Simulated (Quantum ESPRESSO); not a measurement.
# C (Diamond): potentials for phonons, part 2 of 3

Wanted: the same phonon run on C (Diamond) at several levels.

Quantum ESPRESSO 7.5; DFT LDA, scalar-relativistic, plane waves, PseudoDojo norm-conserving pseudopotentials.

So far. Step 2 (A probe with smearing): A gap of 4.1 eV opens on this mesh, so the crystal is taken as an insulator; the start stands at -11 GPa. Step 4 (Self-consistent run for the response): The cell stands at -0.24 GPa, close enough for stiff modes, while soft ones can move. The relaxed cell has a = 3.538 Å (conventional setting).

### 5. Zone-centre response

At q = 0 one unit cell holds all displacements; symmetry groups them into irreducible representations that are solved one by one. The response to a field gives ε∞ and the Born charges, which polar modes need.

ph.in

```
phonons
&inputph
   prefix = 'x'
   outdir = './tmp'
   fildyn = 'g.dyn'
   tr2_ph = 1.0d-18
   epsil = .true.
/
0.000000000000 0.000000000000 0.000000000000
```

The run is started by

```console
$ OMP_NUM_THREADS=1 mpirun -n 4 ph.x -nk 4 -in ph.in > ph.out
```

Log:

```text
[banners, grids, parts of the stress and lines that vanish by symmetry left out]
[banner, memory and clock lines left out]
Program PHONON v.7.5

     ./tmp/x.save/

     IMPORTANT: XC functional enforced from input :
     Exchange-correlation= PW
                           (   1   4   0   0   0   0   0)
     Any further DFT definition will be discarded
     Please, verify this is what you really want

     G-vector sticks info

     Reading collected, re-writing distributed wavefunctions in ./tmp/

     Number and degeneracy of irreps per q-point
       N         xq(1)         xq(2)         xq(3)   N irreps
       1   0.000000000   0.000000000   0.000000000       2
        3   3

     Calculation of q =    0.0000000   0.0000000   0.0000000

     phonons

     bravais-lattice index     =            0
     lattice parameter (alat)  =       4.7270  a.u.
     unit-cell volume          =      74.6844 (a.u.)^3
     number of atoms/cell      =            2
     number of atomic types    =            1
     kinetic-energy cut-off    =      82.0000  Ry
     charge density cut-off    =     328.0000  Ry
     convergence threshold     =      1.0E-18
     beta                      =       0.7000
     number of iterations used =            4
     Exchange-correlation= PW
                           (   1   4   0   0   0   0   0)

     celldm(1)=    4.72696  celldm(2)=    0.00000  celldm(3)=    0.00000
     celldm(4)=    0.00000  celldm(5)=    0.00000  celldm(6)=    0.00000

     crystal axes: (cart. coord. in units of alat)
               a(1) = (  0.0000  0.7071  0.7071 )
               a(2) = (  0.7071  0.0000  0.7071 )
               a(3) = (  0.7071  0.7071  0.0000 )

     reciprocal axes: (cart. coord. in units 2 pi/alat)
               b(1) = ( -0.7071  0.7071  0.7071 )
               b(2) = (  0.7071 -0.7071  0.7071 )
               b(3) = (  0.7071  0.7071 -0.7071 )

     Atoms inside the unit cell:

     Cartesian axes

     site n.  atom      mass           positions (alat units)
        1  C      12.0110   tau(    1) = (    0.00000    0.00000    0.00000  )
        2  C      12.0110   tau(    2) = (    0.35355    0.35355    0.35355  )

     Computing dynamical matrix for
                    q = (   0.0000000   0.0000000   0.0000000 )

     49 Sym.Ops. (with q -> -q+G )

     G cutoff =  185.6425  (   7583 G-vectors)     FFT grid: ( 32, 32, 32)
     number of k points=    47
                       cart. coord. in units 2pi/alat
        k(    1) = (   0.0000000   0.0000000   0.0000000), wk =   0.0020000
        k(    2) = (   0.0707107   0.0707107  -0.0707107), wk =   0.0160000
        k(    3) = (   0.1414214   0.1414214  -0.1414214), wk =   0.0160000
        [... further k-points left out ...]

     PseudoPot. # 1 for C  read from file:
     ./pseudo/C.upf
     Pseudo is Norm-conserving + core correction, Zval =  4.0
     Using radial grid of 1234 points,  4 beta functions with:
                l(1) =   0
                l(2) =   0
                l(3) =   1
                l(4) =   1

     Mode symmetry, O_h (m-3m)  point group:

     Electric field:
     Dielectric constant
     Born effective charges as d Force / d E

     Atomic displacements:
     There are    2 irreducible representations

     Representation     1      3 modes -  To be done

     Representation     2      3 modes -  To be done

     Alpha used in Ewald sum =   2.8000

     Electric Fields Calculation

      iter #   1   av.it.:   6.3
      thresh= 1.000E-02 alpha_mix =  0.700 |ddv_scf|^2 =  2.586E-08

      iter #   2   av.it.:  10.4
      thresh= 1.608E-05 alpha_mix =  0.700 |ddv_scf|^2 =  3.387E-10

      iter #   3   av.it.:  10.7
      thresh= 1.840E-06 alpha_mix =  0.700 |ddv_scf|^2 =  1.221E-11

      iter #   4   av.it.:  10.9
      thresh= 3.494E-07 alpha_mix =  0.700 |ddv_scf|^2 =  2.644E-14

      iter #   5   av.it.:  10.0
      thresh= 1.626E-08 alpha_mix =  0.700 |ddv_scf|^2 =  1.731E-18

      iter #   6   av.it.:  10.1
      thresh= 1.316E-10 alpha_mix =  0.700 |ddv_scf|^2 =  5.179E-20

     End of electric fields calculation

          Dielectric constant in cartesian axis

          (       5.714611895      -0.000000000      -0.000000000 )
          (      -0.000000000       5.714611895      -0.000000000 )
          (      -0.000000000      -0.000000000       5.714611895 )

          Effective charges (d Force / dE) in cartesian axis without acoustic sum rule applied (asr)

           atom    1  C     Mean Z*:       -0.00121
      Ex  (       -0.00121        0.00000       -0.00000 )
      Ey  (        0.00000       -0.00121        0.00000 )
      Ez  (       -0.00000       -0.00000       -0.00121 )
           atom    2  C     Mean Z*:       -0.00121
      Ex  (       -0.00121        0.00000       -0.00000 )
      Ey  (        0.00000       -0.00121       -0.00000 )
      Ez  (        0.00000       -0.00000       -0.00121 )

          Effective charges Sum: Mean:       -0.00242
             -0.00242        0.00000       -0.00000
              0.00000       -0.00242       -0.00000
             -0.00000       -0.00000       -0.00242

          Effective charges (d Force / dE) in cartesian axis with asr applied:
           atom    1  C     Mean Z*:       -0.00000
      E*x (        0.00000       -0.00000       -0.00000 )
      E*y (       -0.00000       -0.00000        0.00000 )
      E*z (       -0.00000        0.00000       -0.00000 )
           atom    2  C     Mean Z*:        0.00000
      E*x (       -0.00000        0.00000        0.00000 )
      E*y (        0.00000        0.00000       -0.00000 )
      E*z (        0.00000       -0.00000        0.00000 )

     Representation #   1 modes #   1   2   3

     Self-consistent Calculation

      iter #   1   av.it.:   6.8
      thresh= 1.000E-02 alpha_mix =  0.700 |ddv_scf|^2 =  1.978E-07

      iter #   2   av.it.:  10.6
      thresh= 4.448E-05 alpha_mix =  0.700 |ddv_scf|^2 =  1.525E-09

      iter #   3   av.it.:  10.4
      thresh= 3.905E-06 alpha_mix =  0.700 |ddv_scf|^2 =  5.231E-11

      iter #   4   av.it.:  10.9
      thresh= 7.233E-07 alpha_mix =  0.700 |ddv_scf|^2 =  1.056E-13

      iter #   5   av.it.:  10.7
      thresh= 3.250E-08 alpha_mix =  0.700 |ddv_scf|^2 =  1.172E-16

      iter #   6   av.it.:  10.5
      thresh= 1.083E-09 alpha_mix =  0.700 |ddv_scf|^2 =  4.460E-18

      iter #   7   av.it.:  10.6
      thresh= 2.112E-10 alpha_mix =  0.700 |ddv_scf|^2 =  6.957E-21

     End of self-consistent calculation

     Convergence has been achieved

     Representation #   2 modes #   4   5   6

     Self-consistent Calculation

      iter #   1   av.it.:   7.1
      thresh= 1.000E-02 alpha_mix =  0.700 |ddv_scf|^2 =  1.276E-07

      iter #   2   av.it.:  11.0
      thresh= 3.571E-05 alpha_mix =  0.700 |ddv_scf|^2 =  1.115E-09

      iter #   3   av.it.:  11.1
      thresh= 3.339E-06 alpha_mix =  0.700 |ddv_scf|^2 =  6.015E-11

      iter #   4   av.it.:  11.3
      thresh= 7.755E-07 alpha_mix =  0.700 |ddv_scf|^2 =  1.249E-13

      iter #   5   av.it.:  11.1
      thresh= 3.534E-08 alpha_mix =  0.700 |ddv_scf|^2 =  2.804E-17

      iter #   6   av.it.:  10.2
      thresh= 5.296E-10 alpha_mix =  0.700 |ddv_scf|^2 =  1.998E-18

      iter #   7   av.it.:  10.9
      thresh= 1.413E-10 alpha_mix =  0.700 |ddv_scf|^2 =  2.521E-22

     End of self-consistent calculation

     Convergence has been achieved

     Number of q in the star =    1
     List of q in the star:
          1   0.000000000   0.000000000   0.000000000

          Dielectric constant in cartesian axis

          (       5.714611895      -0.000000000      -0.000000000 )
          (      -0.000000000       5.714611895      -0.000000000 )
          (      -0.000000000      -0.000000000       5.714611895 )

          Effective charges (d Force / dE) in cartesian axis without acoustic sum rule applied (asr)

           atom    1  C     Mean Z*:       -0.00121
      Ex  (       -0.00121        0.00000       -0.00000 )
      Ey  (        0.00000       -0.00121        0.00000 )
      Ez  (       -0.00000       -0.00000       -0.00121 )
           atom    2  C     Mean Z*:       -0.00121
      Ex  (       -0.00121        0.00000       -0.00000 )
      Ey  (        0.00000       -0.00121       -0.00000 )
      Ez  (        0.00000       -0.00000       -0.00121 )

          Effective charges Sum: Mean:       -0.00242
             -0.00242        0.00000       -0.00000
              0.00000       -0.00242       -0.00000
             -0.00000       -0.00000       -0.00242

          Effective charges (d Force / dE) in cartesian axis with asr applied:
           atom    1  C     Mean Z*:       -0.00000
      E*x (        0.00000       -0.00000       -0.00000 )
      E*y (       -0.00000       -0.00000        0.00000 )
      E*z (       -0.00000        0.00000       -0.00000 )
           atom    2  C     Mean Z*:        0.00000
      E*x (       -0.00000        0.00000        0.00000 )
      E*y (        0.00000        0.00000       -0.00000 )
      E*z (        0.00000       -0.00000        0.00000 )

     Diagonalizing the dynamical matrix

     q = (    0.000000000   0.000000000   0.000000000 )

 **************************************************************************
     freq (    1) =      -0.031705 [THz] =      -1.057568 [cm-1]
     freq (    2) =      -0.031705 [THz] =      -1.057568 [cm-1]
     freq (    3) =      -0.031705 [THz] =      -1.057568 [cm-1]
     freq (    4) =      39.632174 [THz] =    1321.987041 [cm-1]
     freq (    5) =      39.632174 [THz] =    1321.987041 [cm-1]
     freq (    6) =      39.632174 [THz] =    1321.987041 [cm-1]
 **************************************************************************

     Mode symmetry, O_h (m-3m)  point group:

     freq (   1-   3) =         -1.1  [cm-1]   --> T_1u G_15  G_4- I
     freq (   4-   6) =       1322.0  [cm-1]   --> T_2g G_25' G_5+ R
```

Run time: 11 s. Hardware: 4 MPI ranks of Intel Xeon 6975P-C (Granite Rapids), shared host; 44 s of CPU time.

Numbers from this step:

* miss of the charge sum rule: 0.00242 e
* largest acoustic frequency at the zone centre before the sum rule: -1.06 cm⁻¹
* highest optical zone-centre mode (no LO-TO term): 1322 cm⁻¹
* lowest optical zone-centre mode: 1322 cm⁻¹
* mean high-frequency dielectric constant: 5.715

Born charge (rows field, columns displacement), before the sum rule (e), principal values of the symmetric part by kind of site:

```
atom  atoms with these values      low   middle     high     mean
  C1                        2  -0.0012  -0.0012  -0.0012  -0.0012
```

In full for C1:

```
-0.0012  0.0000  0.0000
 0.0000 -0.0012  0.0000
 0.0000  0.0000 -0.0012
```

High-frequency dielectric tensor:

```
5.71 0.00 0.00
0.00 5.71 0.00
0.00 0.00 5.71
```

The acoustic modes at Γ come out as far as 1.1 cm⁻¹ from zero, where they should vanish, a small numerical error; the Born charges miss their sum rule by 0.0024 e, which is good.

### 6. Modes with the sum rule

A rigid shift of the crystal must cost nothing, but grids and finite bases break this; the acoustic sum rule is imposed before the matrix is diagonalised again.

dynmat.in

```
&input
   fildyn = 'g.dyn'
   asr = 'simple'
   fileig = 'dynmat.eig'
   lperm = .true.
/
```

The run is started by

```console
$ dynmat.x -in dynmat.in > dynmat.out
```

Log:

```text
[banner, memory and clock lines left out]
Program DYNMAT v.7.5

     Reading Dynamical Matrix from file g.dyn
     ...Force constants read
     ...epsilon and Z* read
     A direction for q was not specified:TO-LO splitting will be absent

     Polarizability (A^3 units)
     multiply by 0.388872 for Clausius-Mossotti correction
         4.152117   -0.000000   -0.000000
        -0.000000    4.152117   -0.000000
        -0.000000   -0.000000    4.152117

     IR activities are in (D/A)^2/amu units

# mode   [cm-1]    [THz]      IR
    1      0.00    0.0000    0.0000
    2      0.00    0.0000    0.0000
    3      0.00    0.0000    0.0000
    4   1321.99   39.6322    0.0000
    5   1321.99   39.6322    0.0000
    6   1321.99   39.6322    0.0000

Electronic dielectric permittivity tensor (relative, adimensional)
         5.714612   -0.000000   -0.000000
        -0.000000    5.714612   -0.000000
        -0.000000   -0.000000    5.714612

 ... with zone-center polar mode contributions
         5.714612    0.000000    0.000000
         0.000000    5.714612    0.000000
         0.000000    0.000000    5.714612
```

It took 0.65 s on 1 thread.

Unit eigenvectors of the mass-weighted matrix after the sum rule; no LO-TO term. Modes at Γ:

| mode | frequency (cm⁻¹) | symmetry |
| --- | --- | --- |
| 1 | 0.0 | acoustic |
| 2 | 0.0 | acoustic |
| 3 | 0.0 | acoustic |
| 4 | 1322.0 | T2g |
| 5 | 1322.0 | T2g |
| 6 | 1322.0 | T2g |

Displacements in mode 6 (1322.0 cm⁻¹), the largest set to 1:
```
C1   1.00  0.00  0.00
C2  -1.00  0.00  0.00
```

The rule moves no optical mode by more than 0.1 cm⁻¹.

### 7. Relaxation, LDA, GBRV ultrasoft

Each level has its own equilibrium cell, and frequencies belong to that cell.

The potential files change with the level, under the same file names as before.

This step: DFT LDA, scalar-relativistic, plane waves, GBRV ultrasoft pseudopotentials (Quantum ESPRESSO 7.5).

relax.in

```
&control
   calculation = 'vc-relax'
   prefix = 'x'
   outdir = './tmp'
   pseudo_dir = './pseudo'
   tprnfor = .true.
   tstress = .true.
   forc_conv_thr = 2.0d-05
   etot_conv_thr = 1.0d-07
   nstep = 40
/
&system
   ibrav = 0
   nat = 2
   ntyp = 1
   ecutwfc = 54
   ecutrho = 324.0
   occupations = 'fixed'
   nbnd = 6
/
&electrons
   conv_thr = 1.0d-11
   mixing_beta = 0.7
   electron_maxstep = 100
/
&ions
/
&cell
   press_conv_thr = 0.2
/
ATOMIC_SPECIES
 C      12.0110  C.upf
CELL_PARAMETERS angstrom
     0.000000000    1.768755642    1.768755642
     1.768755642    0.000000000    1.768755642
     1.768755642    1.768755642    0.000000000
ATOMIC_POSITIONS crystal
 C      0.000000000   0.000000000   0.000000000
 C      0.250000000   0.250000000   0.250000000
K_POINTS automatic
 10 10 10 0 0 0
```

The run is started by

```console
$ OMP_NUM_THREADS=1 mpirun -n 4 pw.x -nk 4 -in relax.in > relax.out
```

Log:

```text
[banners, grids, parts of the stress and lines that vanish by symmetry left out]
[banner, memory and clock lines left out]
Program PWSCF v.7.5

[...]
kinetic-energy cutoff     =      54.0000  Ry
     charge density cutoff     =     324.0000  Ry
     scf convergence threshold =      1.0E-11
[...]
energy convergence thresh.=      1.0E-07
     force convergence thresh. =      2.0E-05
     press convergence thresh. =      2.0E-01
     Exchange-correlation= SLA  PZ   NOGX NOGC
                           (   1   1   0   0   0   0   0)
[...]
48 Sym. Ops., with inversion, found (24 have fractional translation)
[...]
number of k points=    47
[...]
End of self-consistent calculation
[...]
highest occupied, lowest unoccupied level (ev):    13.5374   17.7419
!    total energy              =     -23.05761121 Ry
[...]
scf convergence threshold =      1.0E-13
[...]
press convergence thresh. =      2.0E-01
     Exchange-correlation= SLA  PZ   NOGX NOGC
                           (   1   1   0   0   0   0   0)
[...]
48 Sym. Ops., with inversion, found (24 have fractional translation)
[...]
number of k points=    47
[...]
c_bands:  1 eigenvalues not converged
     c_bands:  1 eigenvalues not converged
[...]
End of self-consistent calculation
[...]
highest occupied, lowest unoccupied level (ev):    13.6098   17.8238
!    total energy              =     -23.05762928 Ry
[...]
convergence has been achieved in   9 iterations
[...]
atom    1 type  1   force =     0.00000000   -0.00000000   -0.00000000
     atom    2 type  1   force =    -0.00000000    0.00000000    0.00000000
     Total force =     0.000000     Total SCF correction =     0.000000
[...]
total   stress  (Ry/bohr**3)                   (kbar)     P=        0.06
[...]
XML data file, charge density, pseudopotentials, collected wavefunctions
```

Run time: 2.8 s. Hardware: 4 MPI ranks.

Relaxation path:

```csv
step,energy less that of the first step (eV),largest force (eV/Å),pressure (GPa),volume (Å³)
1,0.0000,0.0000,-1.81,11.07
2,0.0002,0.0000,2.49,10.97
3,-0.0002,0.0000,-0.01,11.02
4,-0.0002,0.0000,0.01,11.02
5,-0.0002,0.0000,0.01,11.02
```

| conventional cell, symmetrised | before | after | change |
| --- | --- | --- | --- |
| a (Å) | 3.538 | 3.533 | -0.1 % |
| b (Å) | 3.538 | 3.533 | -0.1 % |
| c (Å) | 3.538 | 3.533 | -0.1 % |
| volume (Å³/atom) | 5.53 | 5.51 | -0.4 % |

The relaxed structure:

```
CELL_PARAMETERS angstrom
0.00000 1.76643 1.76643
1.76643 0.00000 1.76643
1.76643 1.76643 0.00000
ATOMIC_POSITIONS crystal
C 0.00000 0.00000 0.00000
C 0.25000 0.25000 0.25000
```

Numbers from this step:

```yaml
volume_per_atom: 5.512 Å³
pressure: 0.006000 GPa
gap_on_the_k_mesh: 4.214 eV
```

The volume changes by -0.4 % from the cell with which this run began.

### 8. Ground state, LDA, GBRV ultrasoft

scf.in

```
&control
   calculation = 'scf'
   prefix = 'x'
   outdir = './tmp'
   pseudo_dir = './pseudo'
   tprnfor = .true.
   tstress = .true.
/
&system
   ibrav = 0
   nat = 2
   ntyp = 1
   ecutwfc = 45.0
   ecutrho = 270.0
   occupations = 'fixed'
   nbnd = 6
/
&electrons
   conv_thr = 1.0d-12
   mixing_beta = 0.7
   electron_maxstep = 100
/
ATOMIC_SPECIES
 C      12.0110  C.upf
CELL_PARAMETERS angstrom
     0.000000000    1.766426854    1.766426854
     1.766426854    0.000000000    1.766426854
     1.766426854    1.766426854    0.000000000
ATOMIC_POSITIONS crystal
 C      0.000000000   0.000000000   0.000000000
 C      0.250000000   0.250000000   0.250000000
K_POINTS automatic
 10 10 10 0 0 0
```

The run is started by

```console
$ OMP_NUM_THREADS=1 mpirun -n 4 pw.x -nk 4 -in scf.in > scf.out
```

Log:

```text
[banners, grids, parts of the stress and lines that vanish by symmetry left out]
[banner, memory and clock lines left out]
Program PWSCF v.7.5

[...]
kinetic-energy cutoff     =      45.0000  Ry
     charge density cutoff     =     270.0000  Ry
     scf convergence threshold =      1.0E-12
[...]
Exchange-correlation= SLA  PZ   NOGX NOGC
                           (   1   1   0   0   0   0   0)
[...]
48 Sym. Ops., with inversion, found (24 have fractional translation)
[...]
number of k points=    47
[...]
End of self-consistent calculation
[...]
highest occupied, lowest unoccupied level (ev):    13.6115   17.8240
!    total energy              =     -23.05743045 Ry
[...]
convergence has been achieved in   8 iterations
[...]
atom    1 type  1   force =     0.00000000    0.00000000   -0.00000000
     atom    2 type  1   force =    -0.00000000    0.00000000   -0.00000000
     Total force =     0.000000     Total SCF correction =     0.000000
[...]
total   stress  (Ry/bohr**3)                   (kbar)     P=       -3.42
[...]
XML data file, charge density, pseudopotentials, collected wavefunctions
```

Wall time 1.7 s (4 MPI ranks); 5.7 s of CPU time.

This step gave:

```yaml
pressure: -0.3420 GPa
gap_on_the_k_mesh: 4.213 eV
```

(Continued in part 3 of 3.)

[Host names and launcher messages were left out of these logs when they were recorded.]

[Logs are printed without paths, hosts, clocks, repeated set-up lines and the standing remarks that a program may print on its own settings, such as how far it seeks lower states.]

[Hosts, paths, dates, database ids (printed as entryN), source tags and the programs' standing remarks are cut or masked in the printed files.]
